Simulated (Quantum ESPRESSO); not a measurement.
The Al K edge of atom 1 in Al2O3 (Corundum, R-3c), with 3 O at 1.85 Å and 3 O at 1.97 Å (distorted octahedral, site symmetry 3), was computed in 3 ways: excited-electron core hole (neutral cell), full core hole (charged cell) and no core hole. Program and functional: Quantum ESPRESSO XSpectra, PBE, Lorentzian half width 0.4 eV; cells of 10 atoms.

Each run is counted from its own lowest empty level or Fermi level and scaled to a mean of 1 over its first 20 eV. (XSpectra's own axis starts at xe0, in the gap; it has been shifted.)

| E (eV) | run 1 | run 2 | run 3 |
| --- | --- | --- | --- |
| -2.0 | 0.04 | 0.04 | 0.02 |
| -1.4 | 0.05 | 0.05 | 0.03 |
| -0.8 | 0.06 | 0.07 | 0.03 |
| -0.2 | 0.07 | 0.09 | 0.04 |
| 0.4 | 0.09 | 0.12 | 0.05 |
| 1.0 | 0.13 | 0.19 | 0.07 |
| 1.6 | 0.20 | 0.30 | 0.10 |
| 2.2 | 0.30 | 0.65 | 0.15 |
| 2.8 | 0.64 | 1.61 | 0.30 |
| 3.4 | 1.79 | 2.17 | 0.58 |
| 4.0 | 2.64 | 2.21 | 0.74 |
| 4.6 | 2.72 | 2.09 | 0.80 |
| 5.2 | 2.37 | 1.77 | 0.83 |
| 5.8 | 1.74 | 1.62 | 0.84 |
| 6.4 | 1.54 | 1.70 | 1.01 |
| 7.0 | 1.55 | 1.65 | 1.19 |
| 7.6 | 1.59 | 1.93 | 1.23 |
| 8.2 | 1.70 | 2.01 | 1.53 |
| 8.8 | 1.95 | 1.31 | 2.29 |
| 9.4 | 1.32 | 0.84 | 2.11 |
| 10.0 | 0.84 | 0.76 | 1.66 |
| 10.6 | 0.65 | 0.83 | 1.47 |
| 11.2 | 0.75 | 0.92 | 1.51 |
| 11.8 | 0.83 | 0.78 | 1.52 |
| 12.4 | 0.80 | 0.65 | 1.28 |
| 13.0 | 0.66 | 0.64 | 1.05 |
| 13.6 | 0.57 | 0.73 | 1.19 |
| 14.2 | 0.65 | 0.66 | 1.30 |
| 14.8 | 0.66 | 0.68 | 1.10 |
| 15.4 | 0.64 | 0.67 | 1.01 |
| 16.0 | 0.67 | 0.64 | 1.09 |
| 16.6 | 0.62 | 0.61 | 1.02 |
| 17.2 | 0.57 | 0.55 | 0.92 |
| 17.8 | 0.57 | 0.52 | 0.91 |
| 18.4 | 0.50 | 0.52 | 0.83 |
| 19.0 | 0.51 | 0.50 | 0.78 |
| 19.6 | 0.51 | 0.41 | 0.65 |
| 20.2 | 0.45 | 0.46 | 0.58 |
| 20.8 | 0.41 | 0.54 | 0.63 |
| 21.4 | 0.48 | 0.53 | 0.76 |
| 22.0 | 0.49 | 0.58 | 0.75 |
| 22.6 | 0.54 | 0.59 | 0.76 |
| 23.2 | 0.56 | 0.54 | 0.79 |
| 23.8 | 0.55 | 0.48 | 0.73 |
| 24.4 | 0.48 | 0.49 | 0.69 |
| 25.0 | 0.46 | 0.54 | 0.72 |
| 25.6 | 0.50 | 0.49 | 0.69 |
| 26.2 | 0.51 | 0.42 | 0.66 |
| 26.8 | 0.44 | 0.42 | 0.59 |
| 27.4 | 0.41 | 0.43 | 0.52 |
| 28.0 | 0.43 | 0.45 | 0.56 |
| 28.6 | 0.43 | 0.51 | 0.57 |
| 29.2 | 0.48 | 0.54 | 0.62 |
| 29.8 | 0.51 | 0.53 | 0.63 |
| 30.4 | 0.52 | 0.54 | 0.62 |
| 31.0 | 0.52 | 0.55 | 0.65 |
| 31.6 | 0.52 | 0.57 | 0.66 |

Question: Which run is which?

Run 1: full core hole (charged cell) (area from −2 to 6 eV 7.5, main maxima 4.4 eV (2.80), 7.3 eV (1.63), 8.8 eV (1.97) and 12.0 eV (0.85)). Run 2: excited-electron core hole (neutral cell) (area from −2 to 6 eV 7.6, main maxima 3.7 eV (2.25), 6.5 eV (1.72), 8.0 eV (2.13) and 11.2 eV (0.92)). Run 3: no core hole (area from −2 to 6 eV 2.7, main maxima 8.9 eV (2.31), 11.6 eV (1.57), 14.0 eV (1.32) and 16.1 eV (1.10)). With each curve scaled to its own mean, the area from −2 to 6 eV with the hole is 7.5 against 2.7, and the centre of weight from −1 to 20 eV moves by -2.4 eV: the hole pulls the absorber's empty states down.

Measured cost of this study's runs, whether or not they are used above (PBE, Al2O3, 10 atoms, cutoff 47 Ry), all on 8 MPI ranks of Arm Neoverse V2, shared host:

| program | run | k-mesh | core hole | wall time |
| --- | --- | --- | --- | --- |
| Quantum ESPRESSO's pw.x | SCF | 7×7×7 | – | 47 s |
| Quantum ESPRESSO's xspectra.x | absorption spectrum | 6×6×6 | – | 76 s |
| Quantum ESPRESSO's pw.x | SCF | 5×5×5 | FCH | 12 s |
| Quantum ESPRESSO's xspectra.x | absorption spectrum | 7×7×7 | FCH | 100 s |
| Quantum ESPRESSO's pw.x | SCF | 5×5×5 | XCH | 15 s |
| Quantum ESPRESSO's xspectra.x | absorption spectrum | 7×7×7 | XCH | 1.7 min |

Each time is that of one step. Some steps read the files of earlier runs, which need not all be listed here.

[Hosts, paths, dates, database ids (printed as entryN), source tags and the programs' standing remarks are cut or masked in the printed files.]

[Lists of maxima count a maximum above −3 eV only where it reaches 4 % of the highest in the window and stands out from its surroundings by 2 % of it (1.5 % where it reaches 55 %); shoulders and weaker maxima are passed over, and of the rest the first, up to two pre-edge ones and the few strongest are named.]

[This study's Quantum ESPRESSO runs used version 7.5.]
